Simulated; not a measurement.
**Simulated XPS, UPS and emission spectra of CdH9C3NCl3**

Aim: the valence spectrum of CdH9C3NCl3 from He I to hard X-rays, and which orbitals make each feature. Spin–orbit coupling is left out of the bands unless a step names it.

Main program and level: unnamed code; DFT, PBEsol, plane-wave PAW, default files, scalar-relativistic, in the first sound run; inputs show where later runs differ.

Most raw output is cut from this account.

### 1. Set-up

Symmetry: P6_3/m, No. 176, hexagonal system. Conventional cell: a = 9.297 Å, b = 9.297 Å, c = 6.827 Å, α = 90.00°, β = 90.00°, γ = 120.00°. Nearest to Cd lie 6 Cl at 2.69 Å. Cl has 2 Cd at 2.69 Å nearest. Nearest to N lie 3 C at 1.44 Å. Nearest to C lie 3 H at 1.09 to 1.10 Å and 1 N at 1.44 Å. Nearest to H lie 1 C at 1.10 Å. Nearest to H lie 1 C at 1.09 Å. Farther neighbours and most contacts between anions are not listed.

### 2. The base run

The base run gives the projected DOS, from which the spectra are built. The DOS is taken on a denser mesh than the density.

The input, input.yaml:

```yaml
crystal:
  lattice:
    - [9.2971199558, 0.0, 0.0]
    - [-4.6485599779, 8.0515420638, 0.0]
    - [0.0, 0.0, 6.826669]
  atoms:
    - { symbol: Cd, position: [0.0, 0.0, 0.5] }
    - { symbol: Cd, position: [0.0, 0.0, 0.0] }
    - { symbol: Cl, position: [0.256587, 0.151859, 0.25] }
    - { symbol: Cl, position: [0.848141, 0.104728, 0.25] }
    - { symbol: Cl, position: [0.895272, 0.743413, 0.25] }
    - { symbol: Cl, position: [0.743413, 0.848141, 0.75] }
    - { symbol: Cl, position: [0.151859, 0.895272, 0.75] }
    - { symbol: Cl, position: [0.104728, 0.256587, 0.75] }
    - { symbol: "N", position: [0.3333333333, 0.6666666667, 0.25] }
    - { symbol: "N", position: [0.6666666667, 0.3333333333, 0.75] }
    - { symbol: C, position: [0.459117, 0.620073, 0.25] }
    - { symbol: C, position: [0.379927, 0.839044, 0.25] }
    - { symbol: C, position: [0.160956, 0.540883, 0.25] }
    - { symbol: C, position: [0.540883, 0.379927, 0.75] }
    - { symbol: C, position: [0.620073, 0.160956, 0.75] }
    - { symbol: C, position: [0.839044, 0.459117, 0.75] }
    - { symbol: H, position: [0.559899, 0.459484, 0.621727] }
    - { symbol: H, position: [0.540516, 0.100415, 0.621727] }
    - { symbol: H, position: [0.899585, 0.440101, 0.621727] }
    - { symbol: H, position: [0.440101, 0.540516, 0.121727] }
    - { symbol: H, position: [0.459484, 0.899585, 0.121727] }
    - { symbol: H, position: [0.100415, 0.559899, 0.121727] }
    - { symbol: H, position: [0.440101, 0.540516, 0.378273] }
    - { symbol: H, position: [0.459484, 0.899585, 0.378273] }
    - { symbol: H, position: [0.100415, 0.559899, 0.378273] }
    - { symbol: H, position: [0.559899, 0.459484, 0.878273] }
    - { symbol: H, position: [0.540516, 0.100415, 0.878273] }
    - { symbol: H, position: [0.899585, 0.440101, 0.878273] }
    - { symbol: H, position: [0.583693, 0.729312, 0.25] }
    - { symbol: H, position: [0.270688, 0.854381, 0.25] }
    - { symbol: H, position: [0.145619, 0.416307, 0.25] }
    - { symbol: H, position: [0.416307, 0.270688, 0.75] }
    - { symbol: H, position: [0.729312, 0.145619, 0.75] }
    - { symbol: H, position: [0.854381, 0.583693, 0.75] }
kpoints:
  mp_grid: { grid: [3, 3, 4] }
  band_path:
    path:
      - [[0.0, 0.0, 0.0], [0.5, 0.0, 0.0], [0.333333, 0.333333, 0.0], [0.0, 0.0, 0.0], [0.0, 0.0, 0.5], [0.5, 0.0, 0.5], [0.333333, 0.333333, 0.5], [0.0, 0.0, 0.5]]
      - [[0.5, 0.0, 0.5], [0.5, 0.0, 0.0]]
      - [[0.333333, 0.333333, 0.5], [0.333333, 0.333333, 0.0]]
    npoints: 6
scf:
  occupations: { method: fermi_dirac, width: 0.05 }
  n_extra_bands: 40
hamiltonian:
  xc: pbesol
  pseudopotentials: { kind: paw }
output:
  forces: true
  stress: true
  dos:
    projected:
      site_lists:
        Cd1: [0, 1]
        Cl3: [2, 3, 4, 5, 6, 7]
        N9: [8, 9]
        C11: [10, 11, 12, 13, 14, 15]
        H17: [16, 17, 18, 19, 20, 21, 22, 23, 24, 25, 26, 27]
        H29: [28, 29, 30, 31, 32, 33]
    de: 0.05
    e_range: [-30, 12]
    nscf_kmesh: { grid: [6, 6, 8] }
  fatbands: true
```

The run is started by

```bash
$ dft run input.yaml --threads 4 --pin off --max-ram 8192MiB --backend cpu --events-out ev --progress --plain --runs-dir out
```

The job ended after 72 s (4 threads of AMD EPYC 7B13 (Zen 3), shared host; peak memory 2.3 GiB; 4.7 min of CPU time).

This step gave:

```yaml
free_energy: -25261.9733 eV
energy_at_zero_smearing: -25261.9196 eV
smearing_term_ts: 0.1073 eV
fermi_energy: -0.1190 eV
symmetry_operations: 12
pressure: -1.327 GPa
zero_of_energy: Fermi level
share_of_occupied_states_in_no_projected_shell: 0.0095 of the occupied states in the window
dos_at_the_fermi_level: 14.22 states/eV/cell
```

The electronic bands at the labelled points (eV, zero at the Fermi level; # counts the bands kept):

```tsv
point	#44	#45	#46	#47	#48	#49	#50	#51
Γ	-0.24	-0.22	-0.17	-0.17	0.27	3.84	4.61	5.47
halfway	-0.23	-0.22	-0.19	-0.17	0.20	4.00	4.59	5.54
M	-0.23	-0.22	-0.17	-0.11	0.09	4.21	4.57	5.35
halfway	-0.23	-0.21	-0.18	-0.08	0.06	4.23	4.57	5.39
K	-0.23	-0.20	-0.20	-0.01	-0.01	4.26	4.57	5.50
halfway	-0.22	-0.21	-0.20	-0.17	0.18	4.05	4.59	5.58
Γ	-0.24	-0.22	-0.17	-0.17	0.27	3.84	4.61	5.47
halfway	-0.26	-0.24	-0.23	-0.23	0.17	4.15	4.52	5.91
A	-0.34	-0.34	-0.34	-0.03	-0.03	4.48	4.48	6.16
halfway	-0.38	-0.33	-0.33	-0.01	-0.01	4.53	4.53	6.26
L	-0.40	-0.33	-0.33	0.00	0.00	4.59	4.59	6.33
halfway	-0.40	-0.33	-0.33	0.00	0.00	4.59	4.59	6.33
H	-0.40	-0.33	-0.33	0.01	0.01	4.60	4.60	6.33
halfway	-0.38	-0.33	-0.33	-0.01	-0.01	4.54	4.54	6.29
A	-0.34	-0.34	-0.34	-0.03	-0.03	4.48	4.48	6.16
jump to L	-0.40	-0.33	-0.33	0.00	0.00	4.59	4.59	6.33
halfway	-0.27	-0.26	-0.23	-0.05	0.04	4.37	4.60	5.67
M	-0.23	-0.22	-0.17	-0.11	0.09	4.21	4.57	5.35
jump to H	-0.40	-0.33	-0.33	0.01	0.01	4.60	4.60	6.33
halfway	-0.28	-0.26	-0.26	0.00	0.00	4.40	4.61	5.75
K	-0.23	-0.20	-0.20	-0.01	-0.01	4.26	4.57	5.50
```

Of the projections kept (Cd s, Cd d, Cl p, N s, N p, C s, C p, H s, not projected), the largest for each band there; the rest of the weight can lie on other orbitals:

```tsv
point	#44	#45	#46	#47	#48	#49	#50	#51
Γ	Cl p 0.95	Cl p 0.99	Cl p 0.94	Cl p 0.94	N p 0.62	Cd s 0.45	Cd s 0.64	not projected 0.57
M	Cl p 0.99	Cl p 0.94	Cl p 0.94	N p 0.61	N p 0.58	Cd s 0.56	Cd s 0.63	not projected 0.38
K	Cl p 0.99	Cl p 0.94	Cl p 0.94	N p 0.57	N p 0.57	Cd s 0.58	Cd s 0.63	not projected 0.39
Γ	Cl p 0.95	Cl p 0.99	Cl p 0.94	Cl p 0.94	N p 0.62	Cd s 0.45	Cd s 0.64	not projected 0.57
A	Cl p 0.94	Cl p 0.94	Cl p 0.94	N p 0.61	N p 0.61	Cd s 0.58	Cd s 0.58	not projected 0.39
L	Cl p 0.99	Cl p 0.94	Cl p 0.94	N p 0.53	N p 0.53	Cd s 0.60	Cd s 0.60	not projected 0.34
```

The DOS has structure finer than the step of the table below, so its rows give means over 2 eV, whole bins alone (the curve runs from -20.5 to 10.7 eV). Peaks (eV: height): total -12.9: 63.0, -12.7: 80.0, -6.1: 67.3, -0.3: 67.6; Cl 3p -1.6: 38.3, -1.4: 25.1, -0.5: 40.1, -0.3: 60.6; Cd 4d -6.3: 57.2, -6.1: 65.5; C 2p -19.0: 7.24, -6.9: 26.0, -4.2: 27.3, -3.9: 23.4; H 1s -12.9: 12.9, -6.9: 11.6, -4.2: 14.7, -3.9: 15.3.

* holds the states left over by the projection beside any projected weight of its own. DOS against E, zero at the Fermi level; means over each step; 7 of 11 lines; values in states/eV/cell:

```tsv
E (eV)	total	Cl 3p	Cd 4d	C 2p	H 1s	Cl 3s	N 2p
-18	1.25	0	0	0.226	0.104	0	0
-16	0	0	0	0	0	0	0
-14	1.04	0.00253	8.2e-4	0.0132	0.125	0.514	0.113
-12	8.96	0.0116	0.0705	0.0878	0.862	5.23	0.931
-10	2.00	9.9e-4	2.0e-4	0.469	0.724	0.00648	5.4e-4
-8	0.216	2.8e-4	3.1e-4	0.104	0.0465	8.8e-5	0.0501
-6	15.8	0.318	9.59	2.80	1.17	0.0776	1.49
-4	10.8	0.610	0.0303	5.87	3.44	0.0461	0.425
-2	6.54	5.87	0.0621	0.0469	0.0168	0.0410	0.0120
0	12.7	10.3	0.241	0.251	0.551	0.00259	1.24
2	0	0	0	0	0	0	0
4	2.00	0.557	1.3e-4	0.0108	0.0448	0.0662	0.00151
6	6.14	0.0744	5.2e-4	0.900	1.60	0.00790	0.0677
8	14.9	0.149	0.00106	1.90	3.09	0.00526	0.186
```

This run's widths, added to any smearing of the DOS itself: Gaussian 0.6 eV, Lorentzian 0.05 eV plus 0.03 an eV of depth. Intensity against binding energy, zero at the Fermi level; values in % of the maximum within 13 eV:

```tsv
binding energy (eV)	21.2 eV	150 eV	1486.7 eV	8047.8 eV
-1	0.767	0.714	0.210	0.238
0	50.7	47.2	9.50	8.34
1	39.8	41.0	8.07	7.27
2	17.6	18.0	3.68	3.81
3	15.6	16.0	4.74	13.3
4	52.7	14.3	1.54	2.05
5	12.4	4.26	3.61	3.79
6	29.6	31.9	89.7	89.6
7	40.6	17.8	9.64	10.1
8	2.27	1.50	1.32	1.63
9	5.58	5.43	1.37	2.34
10	2.08	2.48	0.824	1.84
11	0.380	1.80	0.974	3.14
12	-	10.7	6.02	22.4
13	-	44.7	21.2	78.0
14	-	3.70	1.76	6.32
15	-	1.09	0.526	1.78
16	-	0.649	0.287	0.892
17	-	0.678	0.230	0.618
18	-	1.88	0.421	0.851
19	-	11.4	2.16	3.71
20	-	1.80	0.374	0.699
```

Maxima picked by a test of local sharpness, so broad peaks and shoulders can be missing; peaks within 0.45 eV of a curve's cut are left out. Valence peaks, by row:

```tsv
photon energy (eV)	binding energy (eV)	height (% of the maximum within 13 eV)	main shell	its share (%)
21.2	9.35	8.903	H 1s	44.87
21.2	6.75	50.51	C 2p	45.42
21.2	4.25	65.25	C 2p	64.9
21.2	3	15.73	Cl 3p	85.01
21.2	1.5	47.94	Cl 3p	97.47
21.2	0.4	100	Cl 3p	91.57
150	19	11.53	N 2s	67.92
150	12.8	52.6	Cl 3s	66.19
150	9.35	8.751	C 2s	49.16
150	6.2	37.2	Cd 4d	80.27
150	4.25	17.61	C 2p	67.14
150	2.95	16.23	Cl 3p	86.57
150	1.5	49.5	Cl 3p	98.52
150	0.4	100	Cl 3p	95.58
1487	12.75	26.79	Cl 3s	89.41
1487	6.15	100	Cd 4d	98.92
1487	3	4.796	Cl 3p	52.05
1487	1.5	9.522	Cl 3p	91.58
1487	0.4	20.09	Cl 3p	85.09
8048	12.75	99.55	Cl 3s	95.03
8048	6.15	100	Cd 4d	97.54
8048	3	13.45	Cd 5s	64.18
8048	1.5	8.792	Cl 3p	82.71
8048	0.4	17.47	Cl 3p	81.58
```

The intensity has structure finer than the step of the table below, so its rows give means over 1 eV, whole bins alone (the curve runs from -20.5 to 1.43 eV). Peaks (eV: height): Cl K-beta -0.5: 99.5; Cl K-beta, E along x -0.5: 111; Cl K-beta, E along y -0.5: 111; Cl K-beta, E along z -1.5: 78.0, -0.4: 77.4; Cl L2,3 -12.7: 99.2.

Shapes are the site's partial DOS without matrix elements, which overweights lines from ligand s bands. The intensity by emission energy less the core level's binding energy, zero at the Fermi level; means over each step; 7 of 13 lines; values in % of the unpolarised maximum:

```tsv
emission energy less the core level's binding energy (eV)	Cl K-beta	Cl K-beta, E along x	Cl K-beta, E along y	Cl K-beta, E along z	Cl L2,3	N K	N K, E along x
-19	0.0744	0.0746	0.0746	0.0739	0.193	0.147	0.202
-18	0.0838	0.0840	0.0840	0.0832	0.273	0.202	0.281
-17	0.0953	0.0957	0.0957	0.0945	0.419	0.301	0.425
-16	0.110	0.111	0.111	0.108	0.724	0.506	0.727
-15	0.130	0.132	0.132	0.126	1.56	1.08	1.58
-14	0.166	0.174	0.174	0.150	5.95	4.42	6.57
-13	0.251	0.283	0.283	0.188	60.4	35.4	53.1
-12	0.246	0.261	0.261	0.218	23.4	7.85	11.7
-11	0.266	0.267	0.267	0.262	2.77	1.54	2.17
-10	0.334	0.334	0.334	0.334	1.08	0.968	1.21
-9	0.448	0.446	0.446	0.452	0.624	1.23	1.34
-8	0.673	0.665	0.665	0.689	0.366	3.90	4.03
-7	1.60	1.56	1.56	1.66	0.466	56.9	53.0
-6	3.07	2.95	2.95	3.30	1.16	12.6	8.85
-5	2.37	2.38	2.38	2.35	0.221	5.35	6.92
-4	5.12	5.29	5.29	4.79	0.324	16.5	24.0
-3	16.2	15.8	15.8	16.9	1.13	1.13	1.33
-2	34.7	29.4	29.4	45.3	0.186	0.907	0.578
-1	70.3	71.6	71.6	67.7	0.135	3.42	0.682
0	59.0	64.2	64.2	48.4	0.0804	29.6	0.432
```

Broadened DOS, unweighted empty DOS against E, zero at the Fermi level; read off at these points:

E (eV), broadened DOS, unweighted empty DOS (states/eV/cell) and a bar:
```
    -0.93        0.0 
    -0.62        0.1 
    -0.33        0.9 #
    -0.03        2.7 ####
     0.07        2.9 #####
     0.28        2.2 ####
     0.57        0.5 #
     0.88        0.0 
     1.18        0.0 
     1.48        0.0 
     1.77        0.0 
     2.08        0.0 
     2.38        0.0 
     2.67        0.0 
     2.98        0.0 
     3.27        0.0 
     3.58        0.1 
     3.88        1.0 ##
     4.17        3.2 #####
     4.47        5.2 #########
     4.78        3.2 #####
     5.08        0.9 ##
     5.38        1.8 ###
     5.67        3.9 ######
     5.97        4.7 ########
     6.28        6.8 ###########
     6.58       11.6 ###################
     6.88       12.5 #####################
     7.17       11.8 ####################
     7.47       13.7 #######################
     7.78       14.1 #######################
     8.07       14.1 #######################
     8.38       16.1 ###########################
     8.68       17.9 ##############################
     8.88       18.1 ##############################
     8.97       18.0 ##############################
     9.28       16.2 ###########################
     9.57       13.5 ######################
     9.88       11.6 ###################
    10.18       11.2 ###################
```

The spectra weight each projected shell by its atomic cross section (Dirac–Hartree–Slater) and angular factor, for unpolarised light with the analyser at 60° from the beam. Broadening, on top of any smearing of the DOS itself: a Gaussian of 0.6 eV and a Lorentzian of 0.05 eV plus 0.03 times the binding energy (full widths), Fermi edge at 20 K. Curves are cut 10 eV under the photon energy, above any shell that the free atom's threshold puts out of reach, or at the lower edge of the window: 11.2 eV at 21.2 eV, 20.5 eV at 150 eV, 20.5 eV at 1486.7 eV and 20.5 eV at 8047.8 eV. A star in tables and legends marks shells that hold the states left over by the projection (0.9 % of the filled ones), a stand-in for orbitals that the files don't project on. Dipole terms alone, which is rough above 3 keV; no background, satellites or final-state effects.

Share of each shell in the spectrum's area (%), by photon energy:

```tsv
shell	21.2 eV	150 eV	1486.7 eV	8047.8 eV
C 2s	0.5	8.4	2.4	2.3
C 2p	25.3	7.2	0.2	0.0
Cd 5s	0.0	0.3	0.6	3.6
Cd 4d	8.6	10.3	61.1	38.1
Cl 3s	0.0	14.9	18.2	45.4
Cl 3p	46.6	47.2	15.3	8.1
H 1s	11.0	1.2	0.1	0.0
N 2s	0.0	4.4	1.7	1.8
N 2p	7.9	6.1	0.2	0.0
```

At the Fermi level the DOS is 14.22 states/eV a cell, and on the broadened curves N 2p holds 55 % of the total there.

### 3. With RPBE

This step: DFT, RPBE, plane-wave PAW, default files, scalar-relativistic.

The run is repeated with RPBE on the same cell, to see how much the levels hang on the functional.

Edit input.yaml of step 2 so:

```diff
@@ -52,3 +52,3 @@
 hamiltonian:
-  xc: pbesol
+  xc: rpbe
   pseudopotentials: { kind: paw }
```

Elapsed: 77 s, on 4 threads; peak memory 2.3 GiB.

Numbers from this step:

```
free energy                                    : -25608.1956 eV
energy at zero smearing                        : -25608.1357 eV
smearing term TS                               : 0.1197 eV
Fermi energy                                   : -0.01883 eV
pressure                                       : 1.090 GPa
share of occupied states in no projected shell : 0.0098 of the occupied states in the window
DOS at the Fermi level                         : 15.05 states/eV/cell
```

Electronic bands along the path, in eV, zero at the Fermi level; # counts the bands kept:

```tsv
point	#44	#45	#46	#47	#48	#49	#50	#51
Γ	-0.21	-0.19	-0.14	-0.14	0.25	4.08	4.82	5.55
halfway	-0.21	-0.19	-0.17	-0.15	0.18	4.24	4.81	5.64
M	-0.20	-0.19	-0.15	-0.11	0.08	4.46	4.80	5.50
halfway	-0.20	-0.19	-0.16	-0.08	0.06	4.48	4.80	5.54
K	-0.19	-0.18	-0.18	-0.01	-0.01	4.51	4.79	5.63
halfway	-0.20	-0.19	-0.17	-0.15	0.16	4.29	4.81	5.67
Γ	-0.21	-0.19	-0.14	-0.14	0.25	4.08	4.82	5.55
halfway	-0.24	-0.23	-0.20	-0.20	0.16	4.37	4.72	6.00
A	-0.30	-0.30	-0.30	-0.03	-0.03	4.68	4.68	6.36
halfway	-0.34	-0.30	-0.30	-0.02	-0.02	4.74	4.74	6.47
L	-0.35	-0.30	-0.30	0.00	0.00	4.80	4.80	6.55
halfway	-0.35	-0.30	-0.30	0.00	0.00	4.81	4.81	6.57
H	-0.35	-0.30	-0.30	0.00	0.00	4.81	4.81	6.59
halfway	-0.35	-0.30	-0.30	-0.01	-0.01	4.75	4.75	6.50
A	-0.30	-0.30	-0.30	-0.03	-0.03	4.68	4.68	6.36
jump to L	-0.35	-0.30	-0.30	0.00	0.00	4.80	4.80	6.55
halfway	-0.24	-0.24	-0.20	-0.05	0.03	4.61	4.81	5.83
M	-0.20	-0.19	-0.15	-0.11	0.08	4.46	4.80	5.50
jump to H	-0.35	-0.30	-0.30	0.00	0.00	4.81	4.81	6.59
halfway	-0.24	-0.24	-0.24	-0.01	-0.01	4.64	4.83	5.90
K	-0.19	-0.18	-0.18	-0.01	-0.01	4.51	4.79	5.63
```

Of the projections kept (Cd s, Cd d, Cl p, N s, N p, C s, C p, H s, not projected), the largest for each band there; the rest of the weight can lie on other orbitals:

```tsv
point	#44	#45	#46	#47	#48	#49	#50	#51
Γ	Cl p 0.95	Cl p 0.99	Cl p 0.95	Cl p 0.95	N p 0.63	Cd s 0.45	Cd s 0.65	not projected 0.60
M	Cl p 0.95	Cl p 0.99	Cl p 0.95	N p 0.62	N p 0.59	Cd s 0.57	Cd s 0.65	not projected 0.40
K	Cl p 1.00	Cl p 0.94	Cl p 0.94	N p 0.58	N p 0.58	Cd s 0.60	Cd s 0.65	not projected 0.41
Γ	Cl p 0.95	Cl p 0.99	Cl p 0.95	Cl p 0.95	N p 0.63	Cd s 0.45	Cd s 0.65	not projected 0.60
A	Cl p 0.94	Cl p 0.94	Cl p 0.94	N p 0.62	N p 0.62	Cd s 0.58	Cd s 0.58	not projected 0.47
L	Cl p 0.99	Cl p 0.94	Cl p 0.94	N p 0.54	N p 0.54	Cd s 0.61	Cd s 0.61	not projected 0.53
```

Maxima picked by a test of local sharpness, so broad peaks and shoulders can be missing; peaks within 0.45 eV of a curve's cut are left out. Valence peaks, by row:

```tsv
photon energy (eV)	binding energy (eV)	height (% of the maximum within 13 eV)	main shell	its share (%)
21.2	9.45	9.085	H 1s	46.86
21.2	6.8	45.33	C 2p	49.82
21.2	6.2	26.72	Cd 4d	70.45
21.2	4.3	59.35	C 2p	62.63
21.2	2.85	17.77	Cl 3p	92.35
21.2	1.4	55	Cl 3p	98.03
21.2	0.3	100	Cl 3p	92.08
150	19.05	10.91	N 2s	68.43
150	12.75	46.81	Cl 3s	72.79
150	9.45	9.434	C 2s	50.36
150	6.8	19.28	N 2p	39.59
150	6.2	26.86	Cd 4d	79.51
150	4.25	16.31	C 2p	64.4
150	2.85	19.29	Cl 3p	88.48
150	1.4	56.75	Cl 3p	98.86
150	0.3	100	Cl 3p	95.8
1487	12.7	26.19	Cl 3s	92
1487	6.15	100	Cd 4d	99
1487	2.85	5.509	Cl 3p	53.65
1487	1.4	10.46	Cl 3p	92.84
1487	0.3	20.08	Cl 3p	82.6
5950	12.7	77.99	Cl 3s	96.06
5950	6.15	100	Cd 4d	98.02
5950	2.85	11.96	Cd 5s	58.12
5950	1.4	8.989	Cl 3p	86.38
5950	0.3	16.86	Cl 3p	78.64
9252	12.7	100	Cl 3s	96.55
9252	6.15	81.07	Cd 4d	97.06
9252	2.85	16.52	Cd 5s	70.02
9252	1.4	7.748	Cl 3p	82.61
9252	0.3	13.95	Cl 3p	78.37
```

Spectra as before, but with a recipe of its own (widths, and in some runs the light), which changes peak heights and what is resolved: Gaussian 0.2 eV, Lorentzian 0.1 eV plus 0.03 times the binding energy, unpolarised light, analyser at 90°, Fermi edge at 77 K; some photon energies differ too.

Side by side:

```tsv
quantity	this run	base run	difference
DOS at the Fermi level (states/eV/cell)	15.052	14.216	0.837
```

[end of part 1 of 2]

[Logs are printed without paths, hosts, clocks, repeated set-up lines and the standing remarks that a program may print on its own settings, such as how far it seeks lower states.]

[Hosts, paths, dates, database ids (printed as entryN), source tags and the programs' standing remarks are cut or masked in the printed files.]

[Maps of the electrostatic potential energy from the program leave out the sawtooth potential of an applied field or a dipole correction, so their vacuum need not be flat; work functions include it.]

[Peak lists hold at most the 14 tallest peaks of each spectrum; further lines can be left out.]
